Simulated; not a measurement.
**What SiRh (Pm-3m) distorts into**

Which phase does SiRh (Pm-3m) fall into along its unstable mode, and how much energy does it gain?

Method: DFT PBEsol, scalar-relativistic, plane waves, PAW; PAW set soft_1.

### Step 1. Starting point

Symmetry: Pm-3m, No. 221, cubic system. The conventional cell has a = 2.947 Å, b = 2.947 Å, c = 2.947 Å, α = 90.00°, β = 90.00°, γ = 90.00°. Nearest to Si lie 8 Rh at 2.55 Å. Nearest to Rh lie 8 Si at 2.55 Å. Farther neighbours are not listed.

### Step 2. Response at finite wavevector

The cell comes from relaxations at this level that are not shown. Stability and thermal properties need the whole zone. Linear response on a 4×4×4 q mesh gives force constants as far as a supercell of that size would.

File input.yaml:

```yaml
crystal:
  lattice:
    - [2.9472507572, 0.0, 0.0]
    - [0.0, 2.9472507572, 0.0]
    - [0.0, 0.0, 2.9472507572]
  atoms:
    - { symbol: Si, position: [0.5, 0.5, 0.5] }
    - { symbol: Rh, position: [0.0, 0.0, 0.0] }
kpoints:
  mp_grid: { grid: [16, 16, 16] }
hamiltonian:
  xc: pbesol
  pseudopotentials: { kind: paw, paw: { folder: soft_1 }, xc_functional: pbe }
scf:
  occupations: { method: methfessel_paxton, width: 0.2 }
output:
  eigenvalues: true
phonons:
  method: dfpt
  qmesh: [4, 4, 4]
  temperatures: { t_max: 1000, t_step: 50 }
  qpath:
    path:
      - [[0.0, 0.0, 0.0], [0.0, 0.5, 0.0], [0.5, 0.5, 0.0], [0.0, 0.0, 0.0], [0.5, 0.5, 0.5], [0.0, 0.5, 0.0]]
      - [[0.5, 0.5, 0.5], [0.5, 0.5, 0.0]]
    npoints: 10
```

The run is started by

```
> dft run input.yaml --threads 4 --pin off --max-ram 10240MiB --backend cpu --events-out ev --progress --plain --runs-dir out
```

Numbers of over 12 decimals in the logs are rounded to 6 here.

The program printed:

```text
Engine: dft, aarch64-unknown-linux-gnu
Pseudopotentials: kind: paw
Pseudopotential: Si, paw, valence charge 4, recommended cutoff 420 eV (normal), soft_1/Si.paw
Pseudopotential: Rh, paw, valence charge 17, recommended cutoff 420 eV (normal), soft_1/Rh.paw
Functional definition: PBEsol
  exchange = pbesol_x
  correlation = pbesol_c
Crystal: 2 atoms, lattice volume = 25.601 Å³
Basis set: ecut = 420 eV, 485 PW (Γ), exchange–correlation on 40×40×40 points (8 copies of the dense FFT grid, shifted against one another)
Bands: 15, of which v1, the nominal top of the filled ones, is band 11 counted from 1 (10 counted from 0)
Symmetry: 48 space group operations
k-points: 165 of 4096
Non-local potential: Si, projectors of the file, l = 0: 2, l = 1: 2, l = 2: 1
Non-local potential: Rh, projectors of the file, l = 0: 3, l = 1: 2, l = 2: 2, l = 3: 1
PAW form: soft (Blöchl's): semilocal exchange-correlation on the pseudo side does not see the compensation charge
PAW frozen core: Si, regenerated for the run's functional, and the local potential with it (the file was generated under x = pbe(κ = 0.804, μ = 0.219515), c = pbe(β = 0.066725))
PAW frozen core: Rh, regenerated for the run's functional, and the local potential with it (the file was generated under x = pbe(κ = 0.804, μ = 0.219515), c = pbe(β = 0.066725))
PAW one-centre angular grid: Si, 110 points (default); XC on 64 Gauss nodes
PAW one-centre angular grid: Rh, 590 points (default); XC on 64 Gauss nodes
Initial density: superposition of atomic densities (chi_scale 0.1, normalization cell, long waves kept (reshape's long-wave potential 0.00 eV rms))
Initial wavefunctions: pseudopotential atomic-orbital guess
Functional: x = pbesol(κ = 0.804, μ = 0.123457), c = pbesol(β = 0.046)
SCF iter   1: F=—  HF=-6962.338313 eV  |F-HF|=—  |Δ(HF+E_count)|=         —  Δρ=1.16e-1  dr2=4.27e0  ethr=3.10e-3  ⟨swp⟩=4.6  Hψ=12500  notcnv=0
preconditioner: auto → none  [metal: Δε(μ)=0.005 eV  Ē_g=9.705 eV  σ=0.200 eV  W_gap=0.02  n_scr=6 (ndim 8)  ℏωp=26.5 eV  f_vac=0.000  D(μ)=3.04/eV (n_scr^D=32)  sad-step TF]
SCF iter   2: F=—  HF=-6961.817326 eV  |F-HF|=—  |Δ(HF+E_count)|=   5.21e-1  S|Δr|=    0.00e0  Δρ=6.88e-2  dr2=1.57e0  ethr=3.10e-3  ⟨swp⟩=2.8  Hψ=5075  notcnv=0  defer=11
SCF iter   3: F=—  HF=-6961.517663 eV  |F-HF|=—  |Δ(HF+E_count)|=   3.00e-1  S|Δr|=    0.00e0  Δρ=7.64e-3  dr2=2.31e-2  ethr=3.10e-3  ⟨swp⟩=2.0  Hψ=3922  notcnv=0  defer=11
SCF iter   4: F=—  HF=-6961.514216 eV  |F-HF|=—  |Δ(HF+E_count)|=   3.45e-3  S|Δr|=    0.00e0  Δρ=1.14e-3  dr2=3.72e-4  ethr=1.10e-4  ⟨swp⟩=1.0  Hψ=3792  notcnv=0  defer=11
SCF iter   5: F=—  HF=-6961.514160 eV  |F-HF|=—  |Δ(HF+E_count)|=   5.56e-5  S|Δr|=    0.00e0  Δρ=2.59e-4  dr2=1.39e-5  ethr=1.77e-6  ⟨swp⟩=1.1  Hψ=2495  notcnv=0  defer=11
SCF iter   6: F=—  HF=-6961.514159 eV  |F-HF|=—  |Δ(HF+E_count)|=   1.52e-6  S|Δr|=    0.00e0  Δρ=8.93e-6  dr2=1.09e-8  ethr=6.62e-8  ⟨swp⟩=2.2  Hψ=3035  notcnv=0  defer=11
SCF iter   7: F=—  HF=-6961.514158 eV  |F-HF|=—  |Δ(HF+E_count)|=   3.18e-7  S|Δr|=    0.00e0  Δρ=1.18e-6  dr2=1.80e-10  ethr=5.19e-11  ⟨swp⟩=2.0  Hψ=4236  notcnv=0  defer=11
SCF iter   8: F=-6961.514158 eV  HF=-6961.514158 eV  |F-HF|=3.64e-12  |Δ(HF+E_count)|=  5.46e-11  S|Δr|=    0.00e0  Δρ=1.16e-7  dr2=1.73e-12  ethr=1.00e-12  ⟨swp⟩=5.6  Hψ=9935  notcnv=0
SCF 1 converged in 8 iterations: F = -6961.514158 eV  dr2 = 1.73e-12
  greatest PAW one-centre occupation: 0.999 electrons in one spin orbital (limit 2), on the Rh atom at site 1 (counted from 0), in its partial waves of l = 0
phonons: the bands overlap, so this run is a metal and interpolates without the dipole-dipole term. If the crystal is really an insulator or semiconductor, its LO-TO splitting is missing
NSCF: frozen V_eff on 165 k-points
NSCF: frozen V_eff on 405 k-points
DFPT response loops at q = (0, 0, 0) (fractional): preconditioner auto → Kerker (q_TF=auto, 2.640 Å⁻¹) (partly filled bands, converged f_vac=0.000); β = 1.00, the filter's whole step (`scf.mixing.beta` (0.50) is not read by the response loops under this deck's `scf.mixing.preconditioner`; to damp them name `kerker` or `kerker_dos`, under which they read `scf.mixing.beta`, and type it under 1.00, their step now; both keys bind the ground state too); Broyden in place of MSR1
NSCF: frozen V_eff on 2592 k-points
DFPT response loops at q = (0, 0, 0.25) (fractional): mixed as the last ones told, above
NSCF: frozen V_eff on 1458 k-points
DFPT response loops at q = (0, 0, -0.5) (fractional): mixed as the last ones told, above
NSCF: frozen V_eff on 4608 k-points
DFPT response loops at q = (0, 0.25, 0.25) (fractional): mixed as the last ones told, above
NSCF: frozen V_eff on 2592 k-points
DFPT response loops at q = (0, 0.25, -0.5) (fractional): mixed as the last ones told, above
NSCF: frozen V_eff on 1458 k-points
DFPT response loops at q = (0, -0.5, -0.5) (fractional): mixed as the last ones told, above
NSCF: frozen V_eff on 4352 k-points
DFPT response loops at q = (0.25, 0.25, 0.25) (fractional): mixed as the last ones told, above
NSCF: frozen V_eff on 4608 k-points
DFPT response loops at q = (0.25, 0.25, -0.5) (fractional): mixed as the last ones told, above
NSCF: frozen V_eff on 2592 k-points
DFPT response loops at q = (0.25, -0.5, -0.5) (fractional): mixed as the last ones told, above
NSCF: frozen V_eff on 810 k-points
DFPT response loops at q = (-0.5, -0.5, -0.5) (fractional): mixed as the last ones told, above
SCF converged after 8 iterations
Stability not checked: this state was not tested for a lower state beside it, because cold or Methfessel-Paxton smearing, or corrected tetrahedra, fill the levels in a way that the test cannot read (fill_not_monotonic; see scf.lower_state_search)
Free energy (F): -6961.514158 eV
Harris-Foulkes:  -6961.514158 eV  (|F-HF|=3.64e-12)
Internal energy: -6961.510690 eV  (E = F + TS)
E sigma→0 (E₀):  -6961.513291 eV
Entropy (-TS):   -0.003468 eV (-1.734 meV/atom)
Fermi energy:    18.749871 eV
--- Per-component energies (eV) ---
  E_band       = -106.968912
  E_kinetic    = 584.317555
  E_local      = -1963.781758  (includes V_loc(G=0)·N_el)
  E_nonlocal   = 323.096897
  E_hartree    = 772.786603
  E_xc         = -259.148151
  E_vxc        = -303.977921  (∫ρ·V_xc dr)
  E_paw        = -4038.637824  (= ΣΔE_a)
  E_vpaw       = -292.196879  (= ΣTr[D̂ρ^β])
  E_aug_tail   = -0.000018  (compensation charges beyond the density's cutoff)
  E_ewald      = -2380.451755
  E_core_change = 0.307761  (= ΣΔE_core)
  E_smearing   = -0.003468  (= −TS)
  E_closure    = 0.000000  (closes the sum)
  Σ components = -6961.514158   (vs F -6961.514158, Δ=0.00e0)
--- Band table (eV; the first three rows and the last of 165) ---
  k-point 0: bands = [... 7 lower, 16.7864, 16.7864, 16.7864, 21.0005, 21.0005, 21.0005, 27.3440, 27.3440]
  k-point 1: bands = [... 7 lower, 16.6671, 16.6671, 16.7958, 20.6709, 21.1773, 21.1773, 27.2044, 27.5867]
  k-point 2: bands = [... 7 lower, 16.3658, 16.3658, 16.8230, 19.9262, 21.6525, 21.6525, 26.8207, 27.9554]
  k-point 164: bands = [... 7 lower, 15.2856, 18.2197, 18.2197, 20.9382, 20.9382, 20.9382, 23.7370, 23.7370]
--- Phonons (Γ-DFPT): 2 representative perturbations + reference (Σ response iterations 7) ---
  ASR residual: 5.183e-5 → 0.000e0 eV/Å²; symmetrization residual: 8.425e-7 eV/Å²
  ASR residual per site (eV/Å²): 5.18e-5 1.12e-5
  Γ frequencies (cm⁻¹): 0.00 0.00 0.00 195.30 195.30 195.30
--- Phonons (arbitrary-q DFPT): 10 irreducible q on the 4×4×4 mesh ---
  q = [0.0000, 0.0000, 0.0000] (star 1, of the zone-centre solve; hermiticity 5.44e-7, symmetrization 1.01e-12): -0.00 -0.00 0.00 195.30 195.30 195.30
  q = [0.0000, 0.0000, 0.2500] (star 6, 4 solved perturbations in 4032 linear systems a pass and spin channel, the states on 1296 of 4096 k-point pairs; hermiticity 1.49e-6, symmetrization 2.39e-13): -10.83 61.20 61.20 217.20 217.20 267.78
  q = [0.0000, 0.0000, -0.5000] (star 3, 4 solved perturbations in 2268 linear systems a pass and spin channel, the states on 729 of 4096 k-point pairs; hermiticity 1.14e-8, symmetrization 5.72e-9): 58.17 58.17 111.51 243.53 243.53 355.00
  q = [0.0000, 0.2500, 0.2500] (star 12, 4 solved perturbations in 7056 linear systems a pass and spin channel, the states on 2304 of 4096 k-point pairs; hermiticity 1.63e-6, symmetrization 1.15e-13): -91.08 11.39 76.18 213.78 228.59 298.71
  q = [0.0000, 0.2500, -0.5000] (star 12, 6 solved perturbations on 1296 of 4096 k-point pairs; hermiticity 9.92e-7, symmetrization 2.79e-7): -39.99 70.63 116.91 212.94 251.55 306.65
  q = [0.0000, -0.5000, -0.5000] (star 3, 4 solved perturbations in 2268 linear systems a pass and spin channel, the states on 729 of 4096 k-point pairs; hermiticity 2.45e-6, symmetrization 6.67e-12): 79.19 79.19 82.68 183.51 244.66 244.66
  q = [0.2500, 0.2500, 0.2500] (star 8, 2 solved perturbations on 2176 of 4096 k-point pairs; hermiticity 6.47e-7, symmetrization 8.63e-13): -117.05 -117.05 7.76 242.68 242.68 270.50
  q = [0.2500, 0.2500, -0.5000] (star 12, 4 solved perturbations in 7056 linear systems a pass and spin channel, the states on 2304 of 4096 k-point pairs; hermiticity 6.73e-7, symmetrization 3.46e-8): -86.77 69.89 123.35 222.57 261.30 288.00
  q = [0.2500, -0.5000, -0.5000] (star 6, 4 solved perturbations in 4032 linear systems a pass and spin channel, the states on 1296 of 4096 k-point pairs; hermiticity 7.30e-7, symmetrization 6.74e-10): 65.69 93.64 93.64 235.48 266.39 266.39
  q = [-0.5000, -0.5000, -0.5000] (star 1, 2 solved perturbations on 405 of 4096 k-point pairs; hermiticity 4.58e-10, symmetrization 2.29e-10): 115.06 115.06 115.06 284.94 284.94 284.94
  sum rule: each row above includes the acoustic sum rule's correction from the zone centre's row sums; it moved no ω² by more than (0.71 cm⁻¹)²
  mesh force constants: q→R imaginary residual 2.04e-18; ASR residual 5.183e-5 → 0.000e0 eV/Å²; symmetrization residual 5.329e-15 eV/Å²
  interpolated dispersion: 62 rows × 6 modes
  density of states and harmonic sums: on the 24×24×24 q-mesh, interpolated from the force constants of a 4×4×4 supercell (no non-analytic term)
  largest difference from the sums on the solved wave vectors: F 3.58e-2 eV, S 4.20e-5 and C_V 6.19e-6 eV/K
  zero-point energy: 0.055763 eV/cell   skipped modes (ω ≤ 0): 427, of them read as no rigid motion or as one in doubt: 424 (1.025e0 modes/cell left out, lowest -117.13 cm⁻¹)   left out of the sums: 1.71e-1 of the cell's modes: C_V's classical limit lies that fraction below 3 k_B per atom; for a crystal, a wire or a layer, F and S can be off by more, and a phonons.interpolated_qmesh denser along its periods is the remedy for the sampling
```

The job ended after 5.2 min (4 threads of Arm Neoverse V1, shared host; peak memory 2.2 GiB).

In the SCF lines HF is the Harris–Foulkes energy and dr2 the Hartree energy of the density residual, in eV; the loop may stop once dr2 is under the threshold and the program's other checks hold. Hψ counts applications of the Hamiltonian.

Numbers from this step:

```
volume per atom                                         : 12.80 Å³
gap on the k-mesh                                       : 0 eV
sum-rule residual before enforcement                    : 5.18e-5 eV/Å²
lowest frequency on the path                            : -117.0 cm⁻¹
point group                                             : m-3m
highest frequency on the path or at a solved wavevector : 355 cm⁻¹
highest optical mode at the zone centre (no LO-TO term) : 195.3 cm⁻¹
lowest optical zone-centre mode                         : 195.3 cm⁻¹
lowest mode on the q mesh (acoustic modes at Γ apart)   : -117.0 cm⁻¹
```

Frequencies (cm⁻¹) solved at each irreducible wavevector; negative means imaginary. Frequencies by wavevector, by row:

```
q in reciprocal lattice units  star  mode 1  mode 2  mode 3  mode 4  mode 5  mode 6
                        0 0 0     1       0       0       0   195.3   195.3   195.3
                     0 0 0.25     6   -10.8    61.2    61.2   217.2   217.2   267.8
                     0 0 -0.5     3    58.2    58.2   111.5   243.5   243.5     355
                  0 0.25 0.25    12   -91.1    11.4    76.2   213.8   228.6   298.7
                  0 0.25 -0.5    12     -40    70.6   116.9   212.9   251.6   306.6
                  0 -0.5 -0.5     3    79.2    79.2    82.7   183.5   244.7   244.7
               0.25 0.25 0.25     8    -117    -117     7.8   242.7   242.7   270.5
               0.25 0.25 -0.5    12   -86.8    69.9   123.3   222.6   261.3     288
               0.25 -0.5 -0.5     6    65.7    93.6    93.6   235.5   266.4   266.4
               -0.5 -0.5 -0.5     1   115.1   115.1   115.1   284.9   284.9   284.9
```

Interpolated from a 4×4×4 q mesh. Phonon branches along the path, in cm⁻¹:

```csv
point,branch 1,branch 2,branch 3,branch 4,branch 5,branch 6
Γ,0,0,0,195,195,195
halfway,-11,61,61,217,217,268
X,58,58,112,244,244,355
halfway,-40,71,117,213,252,307
M,79,79,83,184,245,245
halfway,-91,11,76,214,229,299
Γ,0,0,0,195,195,195
halfway,-117,-117,8,243,243,270
R,115,115,115,285,285,285
halfway,-87,70,123,223,261,288
X,58,58,112,244,244,355
jump to R,115,115,115,285,285,285
halfway,66,94,94,236,266,266
M,79,79,83,184,245,245
```

The phonon branches as a text plot (rows in cm⁻¹):

```
    345 |      ****                                    ***
    326 |     *    *                                  *
    306 |                  ***                       *
    286 |    *      *     *   *              ********     **
    266 |   *        **  *           ********    ****      ***
    247 |      **************  *        ****      *  *****  * ***
    227 |  * **   **         *  *   *  *           *****     *
    208 | ***       *     ******** ****                       *
    188 |*           *****       ***                           **
    168 |
    148 |
    129 |          *                                ****
    109 |      **** **                      ********    *****
     90 |             ****                 **    ***       * ****
     70 |   ***   ***************   *    **         **      ****
     50 |  * * ***   *     **  *** * **               ****
     30 | *                   *  *                *
     11 |**                  *         **
     -9 |  **             *       *
    -28 |         * *            * *       *           *
    -48 |          *                *
    -68 |                  **   *                  *  *
    -88 |                    ***     **  **         **
   -107 |                              **
         Γ      X      M          Γ            R        X|R     M
```

Symmetry leaves 10 wavevectors to solve. The lowest mode among them, the acoustic zeros apart, lies at q = (0.25, 0.25, 0.25) and is imaginary, 117.0i cm⁻¹, so the energy falls along it.

### Step 3. The mode frozen in, largest atomic shift 0 Å

The mode followed lies at q = (0.25, 0.25, 0.25) with frequency 117.0i cm⁻¹ and is 2-fold degenerate, the softest among the wavevectors solved. At small amplitude the distorted cell has space group no. 15 by a symmetry search on the positions. The undistorted cell that holds it gives the zero of energy on the same k mesh.

System of this step: SiRh. The structure is cubic, space group Pm-3m (No. 221). Conventional cell: a = 2.947 Å, b = 2.947 Å, c = 2.947 Å, α = 90.00°, β = 90.00°, γ = 90.00°. Nearest to Si lie 8 Rh at 2.55 Å. Nearest to Rh lie 8 Si at 2.55 Å. Farther neighbours are not listed.

File input.yaml:

```yaml
crystal:
  lattice:
    - [-2.9472507572, 0.0, 2.9472507572]
    - [-2.9472507572, 2.9472507572, 0.0]
    - [-2.9472507572, -5.8945015144, -2.9472507572]
  atoms:
    - { symbol: Si, position: [0.875, 0.25, 0.375] }
    - { symbol: Si, position: [0.625, 0.75, 0.125] }
    - { symbol: Si, position: [0.375, 0.25, 0.875] }
    - { symbol: Si, position: [0.125, 0.75, 0.625] }
    - { symbol: Rh, position: [0.75, 0.5, 0.75] }
    - { symbol: Rh, position: [0.5, 1.0, 0.5] }
    - { symbol: Rh, position: [0.25, 0.5, 0.25] }
    - { symbol: Rh, position: [1.0, 1.0, 1.0] }
kpoints:
  mp_grid: { grid: [12, 12, 12] }
hamiltonian:
  xc: pbesol
  pseudopotentials: { kind: paw, paw: { folder: soft_1 }, xc_functional: pbe }
scf:
  occupations: { method: methfessel_paxton, width: 0.2 }
output:
  forces: true
  stress: true
  eigenvalues: true
```

The program printed:

```text
[...]
Crystal: 8 atoms, lattice volume = 102.403 Å³
Basis set: ecut = 420 eV, 1973 PW (Γ), exchange–correlation on 60×60×100 points (8 copies of the dense FFT grid, shifted against one another)
Bands: 51, of which v1, the nominal top of the filled ones, is band 42 counted from 1 (41 counted from 0)
Symmetry: 48 space group operations
[...]
k-points: 189 of 1728
[...]
k-point 0: bands = [... 38 lower, 18.2162, 18.2162, 20.7091, 20.7091, 20.9378, 20.9378, 20.9380, 21.0007, ... 5 higher]
  k-point 1: bands = [... 38 lower, 18.1557, 18.1557, 20.3577, 20.7000, 20.9583, 20.9674, 20.9674, 20.9980, ... 5 higher]
  k-point 2: bands = [... 38 lower, 17.9886, 17.9886, 19.9089, 20.1328, 20.9903, 20.9903, 21.0150, 21.0150, ... 5 higher]
  k-point 188: bands = [... 38 lower, 16.0930, 16.0930, 18.6060, 18.6060, 18.6622, 18.6622, 21.1150, 21.1150, ... 5 higher]
[key lines of the parts left out:]
SCF converged after 7 iterations
Free energy (F): -27846.064306 eV
Fermi energy:    18.744340 eV
P = ⅓ Tr σ = -0.0444 GPa (-0.444 kbar)
```

Wall time 13 s (4 threads); peak memory 0.89 GiB; 53 s of CPU time.

This step gave:

| Property | Result |
| --- | --- |
| pressure | -0.04437 GPa |
| energy from the undistorted cell | 0 meV/atom |

The run ends at a pressure of -0.04 GPa.

### Step 4. The mode frozen in, largest atomic shift 0.14 Å

The atoms are moved along the unstable eigenvector, the largest shift by 0.14 Å, with the cell fixed.

input.yaml, the sections that differ from step 3:

```yaml
crystal:
  lattice:
    - [-2.9472507572, 0.0, 2.9472507572]
    - [-2.9472507572, 2.9472507572, 0.0]
    - [-2.9472507572, -5.8945015144, -2.9472507572]
  atoms:
    - { symbol: Si, position: [0.875, 0.2629129757, 0.375] }
    - { symbol: Si, position: [0.625, 0.75, 0.125] }
    - { symbol: Si, position: [0.375, 0.2370870243, 0.875] }
    - { symbol: Si, position: [0.125, 0.75, 0.625] }
    - { symbol: Rh, position: [0.75, 0.466411087, 0.75] }
    - { symbol: Rh, position: [0.5, 1.033588913, 0.5] }
    - { symbol: Rh, position: [0.25, 0.533588913, 0.25] }
    - { symbol: Rh, position: [1.0, 0.966411087, 1.0] }
# kpoints, hamiltonian, scf, output: as in step 3
```

The program printed:

```text
[...]
Crystal: 8 atoms, lattice volume = 102.403 Å³
Basis set: ecut = 420 eV, 1973 PW (Γ), exchange–correlation on 60×60×100 points (8 copies of the dense FFT grid, shifted against one another)
Bands: 51, of which v1, the nominal top of the filled ones, is band 42 counted from 1 (41 counted from 0)
Symmetry: 4 space group operations
[...]
k-points: 476 of 1728
[...]
k-point 0: bands = [... 38 lower, 18.1485, 18.1595, 20.4051, 20.4419, 20.5946, 20.7426, 20.8263, 20.9442, ... 5 higher]
  k-point 1: bands = [... 38 lower, 18.0930, 18.1031, 20.1759, 20.4407, 20.6400, 20.7306, 20.8251, 20.8612, ... 5 higher]
  k-point 2: bands = [... 38 lower, 17.9387, 17.9458, 19.7949, 20.1250, 20.4538, 20.7530, 20.8661, 20.9066, ... 5 higher]
  k-point 475: bands = [... 38 lower, 15.6995, 17.0820, 18.0928, 18.5569, 20.4748, 20.6264, 20.7436, 20.8128, ... 5 higher]
[key lines of the parts left out:]
SCF converged after 7 iterations
Free energy (F): -27846.120051 eV
Fermi energy:    18.718856 eV
P = ⅓ Tr σ = 0.9233 GPa (9.233 kbar)
```

Elapsed: 35 s, on 4 threads; peak memory 1.6 GiB; 2.3 min of CPU time.

Numbers from this step:

```
pressure                         : 0.9233 GPa
energy from the undistorted cell : -7.632 meV/atom
```

The energy, extrapolated to zero smearing, is -7.63 meV/atom against the undistorted cell.

The run ends at a pressure of 0.92 GPa, with forces up to 0.42 eV/Å.

(Continued in part 2 of 3.)

[Logs are printed without paths, hosts, clocks, repeated set-up lines and the standing remarks that a program may print on its own settings, such as how far it seeks lower states.]

[Hosts, paths, dates, database ids (printed as entryN), source tags and the programs' standing remarks are cut or masked in the printed files.]
